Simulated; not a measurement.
# The ZnS/CdS superlattice along [001]: levels across the interface, part 3 of 3

Wanted: how the levels line up in the ZnS/CdS superlattice along [001]. Spin–orbit coupling is left out of the bands throughout.

DFT, LDA, plane-wave PAW, default files, scalar-relativistic.

So far: The structure; Relaxing the atoms; Bands by layer.

## Step 3: Bands by layer (continued)

This run's widths, added to any smearing of the DOS itself: Gaussian 0.15 eV, Lorentzian 0.2 eV. Intensity against binding energy, zero at the valence-band maximum; values in % of the maximum within 13 eV:

| binding energy (eV) | 21.2 eV | 40.8 eV | 1486.7 eV | 9251.7 eV |
| --- | --- | --- | --- | --- |
| -1.0 | 0.585 | 0.0959 | 0.147 | 0.153 |
| -0.5 | 1.06 | 0.143 | 0.226 | 0.229 |
| 0.0 | 4.83 | 0.476 | 0.801 | 0.738 |
| 0.5 | 17.4 | 1.54 | 2.68 | 2.49 |
| 1.0 | 29.2 | 2.48 | 4.40 | 4.29 |
| 1.5 | 33.0 | 2.69 | 4.93 | 5.05 |
| 2.0 | 30.9 | 2.49 | 4.69 | 5.27 |
| 2.5 | 25.0 | 2.16 | 4.13 | 5.40 |
| 3.0 | 16.4 | 1.56 | 3.07 | 4.59 |
| 3.5 | 8.78 | 1.29 | 2.46 | 5.19 |
| 4.0 | 13.5 | 1.87 | 3.78 | 9.71 |
| 4.5 | 15.1 | 1.87 | 4.12 | 10.3 |
| 5.0 | 10.6 | 1.77 | 3.57 | 6.43 |
| 5.5 | 5.55 | 2.61 | 4.56 | 3.00 |
| 6.0 | 36.5 | 19.1 | 36.9 | 15.2 |
| 6.5 | 45.6 | 22.2 | 40.5 | 18.1 |
| 7.0 | 28.9 | 27.0 | 28.9 | 28.9 |
| 7.5 | 99.4 | 99.1 | 99.1 | 99.1 |
| 8.0 | 38.5 | 36.8 | 36.9 | 36.7 |
| 8.5 | 4.34 | 4.03 | 4.18 | 4.16 |
| 9.0 | 1.77 | 1.58 | 1.70 | 1.76 |
| 9.5 | 1.000 | 0.871 | 0.984 | 1.11 |
| 10.0 | 0.656 | 0.568 | 0.689 | 0.926 |
| 10.5 | 0.469 | 0.419 | 0.580 | 1.02 |
| 11.0 | 0.355 | 0.366 | 0.648 | 1.58 |
| 11.5 | - | 0.516 | 1.39 | 4.56 |
| 12.0 | - | 4.47 | 15.8 | 58.1 |
| 12.5 | - | 2.22 | 9.18 | 37.3 |
| 13.0 | - | 0.502 | 2.13 | 8.89 |
| 13.5 | - | 0.183 | 0.495 | 1.69 |
| 14.0 | - | 0.122 | 0.261 | 0.757 |
| 14.5 | - | 0.0950 | 0.179 | 0.462 |

Maxima picked by a test of local sharpness, so broad peaks and shoulders can be missing; peaks within 0.45 eV of a curve's cut are left out. Valence peaks, by row:

| photon energy (eV) | binding energy (eV) | height (% of the maximum within 13 eV) | main shell | its share (%) |
| --- | --- | --- | --- | --- |
| 21.2 | 7.685 | 99.11 | Cd 4d | 92.67 |
| 21.2 | 7.485 | 100 | Cd 4d | 95.18 |
| 21.2 | 6.385 | 49.53 | Zn 3d | 75.07 |
| 21.2 | 4.285 | 17.16 | S 3p | 88.68 |
| 21.2 | 1.635 | 34.34 | S 3p | 94.05 |
| 40.8 | 12.13 | 5.959 | Cd 4d | 51.66 |
| 40.8 | 7.485 | 100 | Cd 4d | 99.26 |
| 40.8 | 6.185 | 24.74 | Zn 3d | 87.54 |
| 1487 | 12.13 | 21.03 | S 3s | 80.66 |
| 1487 | 7.485 | 100 | Cd 4d | 98.19 |
| 1487 | 6.185 | 47.55 | Zn 3d | 92.34 |
| 1487 | 4.285 | 4.521 | S 3p | 30.8 |
| 1487 | 1.635 | 5.162 | S 3p | 57.26 |
| 9252 | 12.13 | 78.51 | S 3s | 89.71 |
| 9252 | 7.485 | 100 | Cd 4d | 97.54 |
| 9252 | 6.385 | 18.66 | Zn 3d | 66.09 |
| 9252 | 6.185 | 18.79 | Zn 3d | 71.68 |
| 9252 | 4.285 | 12.45 | Cd 5s | 53.46 |
| 9252 | 1.735 | 5.582 | S 3p | 41.19 |

The planar mean, electrostatic potential oscillates, so the rows of the table below give means over windows of 0.5 Å about each position, cut where the curve ends. Its first 14 maxima inside the range that stand out by 2 % of the span (Å: eV): 0.43: -2.18, 2.02: -2.21, 2.89: -2.19, 4.33: -2.22, 5.35: -2.21, 6.79: -2.20, 7.66: -2.22, 9.25: -0.844, 10.69: -0.800, 12.28: -0.795, 13.73: -0.799, 15.17: -0.828, 16.61: -0.821, 18.20: -0.796. Its first 14 minima: 1.16: -2.66, 2.46: -2.64, 3.61: -2.65, 4.91: -2.64, 6.07: -2.66, 7.22: -2.62, 8.09: -2.46, 9.97: -2.34, 11.41: -2.09, 13.00: -2.32, 14.45: -2.1, 15.89: -2.30, 17.48: -2.10, 18.93: -2.34.

From the valence-band maximum. Table of planar mean, electrostatic potential by z; means over each step:

| z (Å) | planar mean, electrostatic potential (eV) |
| --- | --- |
| 0.0 | -2.50 |
| 0.5 | -2.33 |
| 1.0 | -2.59 |
| 1.5 | -2.55 |
| 2.0 | -2.33 |
| 2.5 | -2.52 |
| 3.0 | -2.35 |
| 3.5 | -2.60 |
| 4.0 | -2.51 |
| 4.5 | -2.35 |
| 5.0 | -2.49 |
| 5.5 | -2.39 |
| 6.0 | -2.61 |
| 6.5 | -2.48 |
| 7.0 | -2.38 |
| 7.5 | -2.43 |
| 8.0 | -2.37 |
| 8.5 | -2.34 |
| 9.0 | -1.45 |
| 9.5 | -1.30 |
| 10.0 | -2.17 |
| 10.5 | -1.25 |
| 11.0 | -1.37 |
| 11.5 | -2.03 |
| 12.0 | -1.31 |
| 12.5 | -1.31 |
| 13.0 | -2.14 |
| 13.5 | -1.20 |
| 14.0 | -1.41 |
| 14.5 | -2.03 |
| 15.0 | -1.26 |
| 15.5 | -1.35 |
| 16.0 | -2.14 |
| 16.5 | -1.16 |
| 17.0 | -1.46 |
| 17.5 | -2.02 |
| 18.0 | -1.22 |
| 18.5 | -1.41 |
| 19.0 | -2.15 |
| 19.5 | -1.17 |
| 20.0 | -1.62 |
| 20.5 | -2.38 |
| 21.0 | -2.34 |
| 21.5 | -2.39 |

The intensity has structure finer than the step of the table below, so its rows give means over 0.5 eV, whole bins alone (the curve runs from -14.9 to 1.39 eV). Peaks (eV: height): Zn L-alpha -6.21: 99.5; S K-beta -1.61: 99.9; S K-beta, E along x -1.71: 99.7; S K-beta, E along y -1.71: 99.7; S K-beta, E along z -1.61: 100.

Shapes are the site's partial DOS without matrix elements, which overweights lines from ligand s bands. The intensity by emission energy less the core level's binding energy, zero at the valence-band maximum; means over each step; values in % of the unpolarised maximum:

| emission energy less the core level's binding energy (eV) | Zn L-alpha | S K-beta | S K-beta, E along x | S K-beta, E along y | S K-beta, E along z | S L2,3 |
| --- | --- | --- | --- | --- | --- | --- |
| -14.5 | 0.252 | 0.307 | 0.308 | 0.308 | 0.305 | 0.116 |
| -14.0 | 0.299 | 0.347 | 0.348 | 0.348 | 0.345 | 0.205 |
| -13.5 | 0.379 | 0.414 | 0.415 | 0.415 | 0.413 | 0.841 |
| -13.0 | 0.569 | 0.564 | 0.564 | 0.564 | 0.565 | 7.88 |
| -12.5 | 1.03 | 0.787 | 0.784 | 0.784 | 0.794 | 46.4 |
| -12.0 | 1.27 | 0.791 | 0.783 | 0.783 | 0.808 | 66.0 |
| -11.5 | 0.879 | 0.689 | 0.687 | 0.687 | 0.691 | 3.96 |
| -11.0 | 0.787 | 0.738 | 0.742 | 0.742 | 0.732 | 0.439 |
| -10.5 | 0.902 | 0.868 | 0.873 | 0.873 | 0.858 | 0.201 |
| -10.0 | 1.13 | 1.07 | 1.08 | 1.08 | 1.06 | 0.119 |
| -9.5 | 1.48 | 1.42 | 1.42 | 1.42 | 1.40 | 0.0806 |
| -9.0 | 2.08 | 2.10 | 2.10 | 2.10 | 2.10 | 0.0613 |
| -8.5 | 3.14 | 4.16 | 4.11 | 4.11 | 4.25 | 0.0551 |
| -8.0 | 5.41 | 11.2 | 11.0 | 11.0 | 11.4 | 0.182 |
| -7.5 | 11.1 | 13.6 | 13.5 | 13.5 | 13.9 | 1.03 |
| -7.0 | 31.0 | 12.5 | 13.0 | 13.0 | 11.4 | 2.39 |
| -6.5 | 81.3 | 19.8 | 21.5 | 21.5 | 16.3 | 0.847 |
| -6.0 | 81.8 | 15.3 | 15.9 | 15.9 | 14.1 | 1.38 |
| -5.5 | 31.9 | 14.7 | 15.2 | 15.2 | 13.7 | 0.497 |
| -5.0 | 12.4 | 28.8 | 30.0 | 30.0 | 26.4 | 0.717 |
| -4.5 | 7.34 | 42.1 | 42.1 | 42.1 | 42.3 | 1.48 |
| -4.0 | 4.89 | 41.0 | 40.9 | 40.9 | 41.3 | 1.83 |
| -3.5 | 3.53 | 38.3 | 38.3 | 38.3 | 38.3 | 1.52 |
| -3.0 | 3.07 | 55.7 | 55.8 | 55.8 | 55.6 | 1.18 |
| -2.5 | 2.83 | 78.7 | 79.1 | 79.1 | 77.9 | 1.04 |
| -2.0 | 2.63 | 94.6 | 94.5 | 94.5 | 94.8 | 0.752 |
| -1.5 | 2.42 | 98.2 | 97.8 | 97.8 | 99.1 | 0.545 |
| -1.0 | 2.02 | 85.2 | 83.5 | 83.5 | 88.6 | 0.332 |
| -0.5 | 1.45 | 56.0 | 54.3 | 54.3 | 59.3 | 0.146 |
| 0.0 | 0.866 | 25.3 | 24.4 | 24.4 | 27.2 | 0.0301 |
| 0.5 | 0.538 | 10.1 | 9.78 | 9.78 | 10.7 | 0.00883 |
| 1.0 | 0.401 | 5.36 | 5.24 | 5.24 | 5.59 | 0.00662 |

Recipe: projected DOS times atomic cross section and asymmetry factor (unpolarised light, 54.7° from the beam), occupied states only, Fermi edge at 20 K, a Lorentzian width of 0.2 eV growing by 0 eV per eV of binding energy, and a resolution of 0.15 eV. Curves are cut 10 eV under the photon energy, above any shell that the free atom's threshold puts out of reach, or at the lower edge of the window: 11.1 eV at 21.2 eV, 14.9 eV at 40.8 eV, 14.9 eV at 1486.7 eV and 14.9 eV at 9251.7 eV. A star in tables and legends marks shells that hold the states left over by the projection (1.1 % of the filled ones), a stand-in for orbitals that the files don't project on. Matrix elements of the solid and inelastic losses aren't modelled, nor non-dipole terms, which matter above 3 keV.

Share of each shell in the spectrum's area (%), by photon energy:

| shell | 21.2 eV | 40.8 eV | 1486.7 eV | 9251.7 eV |
| --- | --- | --- | --- | --- |
| Zn 4s | 0.0 | 0.1 | 0.7 | 4.7 |
| Zn 3d | 15.9 | 16.4 | 25.2 | 6.5 |
| S 3s | 0.0 | 1.7 | 8.4 | 29.2 |
| S 3p | 45.4 | 3.1 | 6.1 | 4.0 |
| Cd 5s | 0.0 | 0.0 | 0.6 | 6.2 |
| Cd 4d | 38.4 | 78.6 | 58.8 | 49.0 |

Regions along c: ZnS middle from 2.4 to 6.3 Å, CdS middle from 13.1 to 17.1 Å.

The largest force component on a free atom is 0.002 eV/Å, so the atoms are at rest for these settings too.

## Step 4: An end member: ZnS

System of this step: ZnS. Symmetry: I-4m2, No. 119, tetragonal system. The conventional cell has a = 3.973 Å, b = 3.973 Å, c = 4.881 Å, α = 90.00°, β = 90.00°, γ = 90.00°. Nearest to Zn lie 4 S at 2.33 Å. S has 4 Zn at 2.33 Å nearest. Farther neighbours and most contacts between anions are not listed.

The pure end member fixes one end of the scale.

The input, input.yaml:

```yaml
crystal:
  lattice:
    - [3.9728794501, 0.0, 0.0]
    - [0.0, 3.9728794501, 0.0]
    - [0.0, 0.0, 4.881027701]
  atoms:
    - { symbol: Zn, position: [0.0, 0.0, 0.0] }
    - { symbol: S, position: [0.5, 0.0, 0.25] }
    - { symbol: Zn, position: [0.5, 0.5, 0.5] }
    - { symbol: S, position: [0.0, 0.5, 0.75] }
kpoints:
  mp_grid: { grid: [8, 8, 6] }
scf:
  occupations: { method: fermi_dirac, width: 0.02 }
  n_extra_bands: 8
hamiltonian:
  xc: lda
  pseudopotentials: { kind: paw }
output:
  forces: true
  stress: true
  write_potential: true
  volumetric_format: []
  dos:
    projected: true
    de: 0.05
    e_range: [-30, 12]
    nscf_kmesh: { grid: [12, 12, 10] }
```

Run with:

```
$ dft run input.yaml --threads 3 --pin off --max-ram 8192MiB --backend cpu --events-out ev --progress --plain --runs-dir out
```

Numbers of over 12 decimals in the logs are rounded to 6 here.

Log:

```text
[...]
Crystal: 4 atoms, lattice volume = 77.041 Å³
Basis set: ecut = 420 eV, 1529 PW (Γ)
Bands: 26, of which v1, the nominal top of the filled ones, is band 18 counted from 1 (17 counted from 0)
Symmetry: 16 space group operations
[...]
k-points: 60 of 384 (time reversal used)
[...]
SCF iter   1: F=—  HF=-8234.739646 eV  |F-HF|=—  |Δ(HF+E_count)|=         —  Δρ=7.13e-3  dr2=3.64e-2  ethr=1.77e-3  ⟨swp⟩=6.6  Hψ=7773  notcnv=0  defer=1
[...]
SCF iter   7: F=-8234.727234 eV  HF=-8234.727234 eV  |F-HF|=1.12e-9  |Δ(HF+E_count)|=   1.47e-7  Δρ=5.73e-6  dr2=2.89e-8  ethr=2.78e-10  ⟨swp⟩=10.1  Hψ=10819  notcnv=0
SCF 1 converged in 7 iterations: F = -8234.727234 eV  dr2 = 2.89e-8
[...]
SCF converged after 7 iterations
Free energy (F): -8234.727234 eV
[...]
Internal energy: -8234.727234 eV  (E = F + TS)
E sigma→0 (E₀):  -8234.727234 eV
Fermi energy:    6.884031 eV
[...]
--- Stress (GPa, compression-positive) ---
       -5.131269       0.000000       0.000000
        0.000000      -5.131269      -0.000000
        0.000000      -0.000000       0.010485
  P = ⅓ Tr σ = -3.4174 GPa (-34.174 kbar)
--- Band table (eV; the first three rows and the last of 60) ---
  k-point 0: bands = [... 14 lower, 3.0290, 5.6604, 5.6604, 6.0508, 7.7173, 8.5883, 8.7772, 12.1640, ... 4 higher]
  k-point 1: bands = [... 14 lower, 3.1827, 5.3574, 5.4373, 5.4373, 8.5138, 8.6008, 9.1836, 11.6394, ... 4 higher]
  k-point 2: bands = [... 14 lower, 3.6076, 4.3496, 4.8837, 4.8837, 8.9335, 9.6618, 9.9524, 10.6613, ... 4 higher]
  k-point 59: bands = [... 14 lower, 2.8443, 2.8443, 3.0661, 3.0661, 12.0239, 12.0239, 12.2768, 12.2768, ... 4 higher]
```

The job ended after 9.9 s (3 threads of Intel Xeon at 2.80GHz (Skylake/Cascade Lake), shared host; peak memory 0.46 GiB).

This step gave:

- free energy: -8234.7272 eV
- Fermi energy: 6.884 eV
- symmetry operations: 16
- pressure: -3.417 GPa
- gap on the k-mesh: 1.666 eV
- share of occupied states in no projected shell: 0.0111 of the occupied states in the window

From the valence-band maximum. The planar mean, electrostatic potential by z:

| z (Å) | planar mean, electrostatic potential (eV) |
| --- | --- |
| 0.00 | -2.85 |
| 0.14 | -2.77 |
| 0.27 | -2.56 |
| 0.41 | -2.39 |
| 0.54 | -2.45 |
| 0.68 | -2.64 |
| 0.81 | -2.74 |
| 0.95 | -2.75 |
| 1.08 | -2.81 |
| 1.22 | -2.85 |
| 1.36 | -2.81 |
| 1.49 | -2.75 |
| 1.63 | -2.74 |
| 1.76 | -2.64 |
| 1.90 | -2.45 |
| 2.03 | -2.39 |
| 2.17 | -2.56 |
| 2.30 | -2.77 |
| 2.44 | -2.85 |
| 2.58 | -2.77 |
| 2.71 | -2.56 |
| 2.85 | -2.39 |
| 2.98 | -2.45 |
| 3.12 | -2.64 |
| 3.25 | -2.74 |
| 3.39 | -2.75 |
| 3.53 | -2.81 |
| 3.66 | -2.85 |
| 3.80 | -2.81 |
| 3.93 | -2.75 |
| 4.07 | -2.74 |
| 4.20 | -2.64 |
| 4.34 | -2.45 |
| 4.47 | -2.39 |
| 4.61 | -2.56 |
| 4.75 | -2.77 |

Recipe: projected DOS times atomic cross section and asymmetry factor (linear light, 0° from the polarisation), occupied states only, Fermi edge at 300 K, a Lorentzian width of 0.2 eV growing by 0 eV per eV of binding energy, and a resolution of 0.2 eV. Curves are cut 10 eV under the photon energy, above any shell that the free atom's threshold puts out of reach, or at the lower edge of the window: 11.2 eV at 21.2 eV, 15 eV at 150 eV, 15 eV at 400 eV, 15 eV at 1486.7 eV and 15 eV at 5414.7 eV. Matrix elements of the solid and inelastic losses aren't modelled, nor non-dipole terms, which matter above 3 keV.

How the area divides among the shells (%):

| shell | 21.2 eV | 150 eV | 400 eV | 1486.7 eV | 5414.7 eV |
| --- | --- | --- | --- | --- | --- |
| Zn 4s | 0.1 | 0.3 | 0.5 | 2.9 | 13.9 |
| Zn 3d | 19.7 | 87.3 | 87.7 | 70.4 | 26.9 |
| S 3s | 0.0 | 3.5 | 4.4 | 17.5 | 52.8 |
| S 3p | 79.8 | 8.9 | 7.3 | 9.0 | 6.2 |

Cross sections used, in Mb an electron:

| shell | 21.2 eV | 150 eV | 400 eV | 1486.7 eV | 5414.7 eV |
| --- | --- | --- | --- | --- | --- |
| Zn 4s | 0.018 | 0.016 | 0.0038 | 4.0e-4 | 2.8e-5 |
| Zn 3d | 0.39 | 0.51 | 0.066 | 0.0011 | 8.0e-6 |
| S 3s | - | 0.067 | 0.013 | 9.8e-4 | 4.3e-5 |
| S 3p | 1.1 | 0.071 | 0.0092 | 2.5e-4 | 3.5e-6 |

## Step 5: An end member: CdS

System of this step: CdS. It takes space group I-4m2 (No. 119, tetragonal). Conventional cell: a = 3.973 Å, b = 3.973 Å, c = 5.958 Å, α = 90.00°, β = 90.00°, γ = 90.00°. Cd has 4 S at 2.48 Å nearest. Nearest to S lie 4 Cd at 2.48 Å. Farther neighbours and most contacts between anions are not listed.

The pure end member fixes one end of the scale.

input.yaml, the sections that differ from step 4:

```yaml
crystal:
  lattice:
    - [3.9728794501, 0.0, 0.0]
    - [0.0, 3.9728794501, 0.0]
    - [0.0, 0.0, 5.9579049258]
  atoms:
    - { symbol: Cd, position: [0.0, 0.0, 0.0] }
    - { symbol: S, position: [0.5, 0.0, 0.25] }
    - { symbol: Cd, position: [0.5, 0.5, 0.5] }
    - { symbol: S, position: [0.0, 0.5, 0.75] }
output:
  forces: true
  stress: true
  write_potential: true
  volumetric_format: []
  dos:
    projected: true
    de: 0.05
    e_range: [-30, 12]
    nscf_kmesh: { grid: [12, 12, 8] }
# kpoints, scf, hamiltonian: as in step 4
```

Log:

```text
[...]
Crystal: 4 atoms, lattice volume = 94.038 Å³
Basis set: ecut = 420 eV, 1827 PW (Γ)
Bands: 34, of which v1, the nominal top of the filled ones, is band 26 counted from 1 (25 counted from 0)
Symmetry: 16 space group operations
[...]
k-points: 60 of 384 (time reversal used)
[...]
SCF iter   1: F=—  HF=-17977.292234 eV  |F-HF|=—  |Δ(HF+E_count)|=         —  Δρ=8.47e-3  dr2=6.32e-2  ethr=1.77e-3  ⟨swp⟩=6.4  Hψ=8620  notcnv=0
[...]
SCF iter   7: F=-17977.271531 eV  HF=-17977.271531 eV  |F-HF|=1.31e-9  |Δ(HF+E_count)|=   8.37e-8  Δρ=2.13e-6  dr2=3.83e-9  ethr=1.92e-10  ⟨swp⟩=11.6  Hψ=12492  notcnv=0
SCF 1 converged in 7 iterations: F = -17977.271531 eV  dr2 = 3.83e-9
[...]
SCF converged after 7 iterations
Free energy (F): -17977.271531 eV
[...]
Internal energy: -17977.271531 eV  (E = F + TS)
E sigma→0 (E₀):  -17977.271531 eV
Fermi energy:    7.940603 eV
[...]
--- Stress (GPa, compression-positive) ---
        1.317413       0.000000      -0.000000
        0.000000       1.317413       0.000000
        0.000000       0.000000       0.005537
  P = ⅓ Tr σ = 0.8801 GPa (8.801 kbar)
--- Band table (eV; the first three rows and the last of 60) ---
  k-point 0: bands = [... 22 lower, 5.4774, 7.2675, 7.4799, 7.4799, 8.3828, 10.8142, 11.9646, 13.7374, ... 4 higher]
  k-point 1: bands = [... 22 lower, 5.5924, 6.6434, 7.3124, 7.3124, 9.0376, 10.8870, 11.9888, 13.4299, ... 4 higher]
  k-point 2: bands = [... 22 lower, 5.9145, 5.9145, 6.8925, 6.8925, 10.0166, 11.0249, 12.0257, 12.7944, ... 4 higher]
  k-point 59: bands = [... 22 lower, 4.8763, 4.8763, 4.9396, 4.9396, 12.4800, 12.4800, 12.7080, 12.7080, ... 4 higher]
```

It took 14 s on 3 threads; peak memory 0.52 GiB; 35 s of CPU time.

Numbers from this step:

```yaml
free_energy: -17977.2715 eV
fermi_energy: 7.941 eV
pressure: 0.8801 GPa
gap_on_the_k_mesh: 0.9029 eV
share_of_occupied_states_in_no_projected_shell: 0.0116 of the occupied states in the window
```

From the valence-band maximum. The planar mean, electrostatic potential by z:

| z (Å) | planar mean, electrostatic potential (eV) |
| --- | --- |
| 0.00 | -2.39 |
| 0.30 | -1.86 |
| 0.60 | -0.989 |
| 0.89 | -1.10 |
| 1.04 | -1.54 |
| 1.34 | -2.12 |
| 1.64 | -2.12 |
| 1.94 | -1.54 |
| 2.23 | -0.863 |
| 2.53 | -1.39 |
| 2.83 | -2.24 |
| 2.98 | -2.39 |
| 3.28 | -1.86 |
| 3.57 | -0.989 |
| 3.87 | -1.10 |
| 4.17 | -1.93 |
| 4.47 | -2.17 |
| 4.77 | -1.93 |
| 4.92 | -1.54 |
| 5.21 | -0.863 |
| 5.51 | -1.39 |
| 5.81 | -2.24 |

Recipe: projected DOS times atomic cross section and asymmetry factor (linear light, 30° from the polarisation), occupied states only, Fermi edge at 20 K, a Lorentzian width of 0.2 eV growing by 0.08 eV per eV of binding energy, and a resolution of 0.15 eV. Curves are cut 10 eV under the photon energy, above any shell that the free atom's threshold puts out of reach, or at the lower edge of the window: 11.1 eV at 21.2 eV, 14.3 eV at 60 eV, 14.3 eV at 1486.7 eV and 14.3 eV at 8047.8 eV. Matrix elements of the solid and inelastic losses aren't modelled, nor non-dipole terms, which matter above 3 keV.

Share of each shell in the spectrum's area (%), by photon energy:

| shell | 21.2 eV | 60 eV | 1486.7 eV | 8047.8 eV |
| --- | --- | --- | --- | --- |
| Cd 5s | 0.0 | 0.1 | 1.2 | 9.7 |
| Cd 4d | 42.0 | 93.3 | 86.8 | 62.7 |
| S 3s | 0.0 | 2.3 | 7.7 | 25.0 |
| S 3p | 57.6 | 4.3 | 4.2 | 2.2 |

## Step 6: What came out

```yaml
valence_top_of_cds_above_that_of_zns: -0.13 eV (mean potential over one period in the middle of each side, tied to the strained bulks)
gaps_of_the_strained_bulks: ZnS 1.67 eV, CdS 0.90 eV
```

In words: The valence top of CdS above that of ZnS comes to -0.13 eV. Step by step: the mean potential in the middle of the ZnS side and of the CdS side, each less its bulk's mean potential counted from that bulk's valence top, puts the two valence tops at +0.20 and +0.07 eV on the superlattice's scale. A full set of core levels wasn't obtained in this session. At 21.2 eV the valence spectrum has its highest listed peaks within 10.7 eV at 1.6 eV (S 3p), 6.4 eV (Zn 3d), 7.5 eV (Cd 4d) and 7.7 eV (Cd 4d). At 1486.7 eV the valence spectrum has its highest listed peaks within 13 eV at 6.2 eV (Zn 3d) and 7.5 eV (Cd 4d). The shell named is the one with most of the intensity, cross sections included, not always the one with most states there. In the main run, from 1486.7 eV towards hard X-rays the S 3s share grows by 21 points, as its cross section falls more slowly with photon energy than those of the shells it gains on. Semilocal functionals put filled localised shells such as Zn 3d too near the top of the filled states. Spin–orbit coupling is left out, which matters for the heavy atoms here. The offset carries the semilocal error of both valence tops and lacks spin–orbit coupling, and each side is only a few planes thick. Semilocal gaps are too small as a rule.

[Logs are printed without paths, hosts, clocks, repeated set-up lines and the standing remarks that a program may print on its own settings, such as how far it seeks lower states.]

[Hosts, paths, dates, database ids (printed as entryN), source tags and the programs' standing remarks are cut or masked in the printed files.]

[Maps of the electrostatic potential energy from the program leave out the sawtooth potential of an applied field or a dipole correction, so their vacuum need not be flat; work functions include it.]
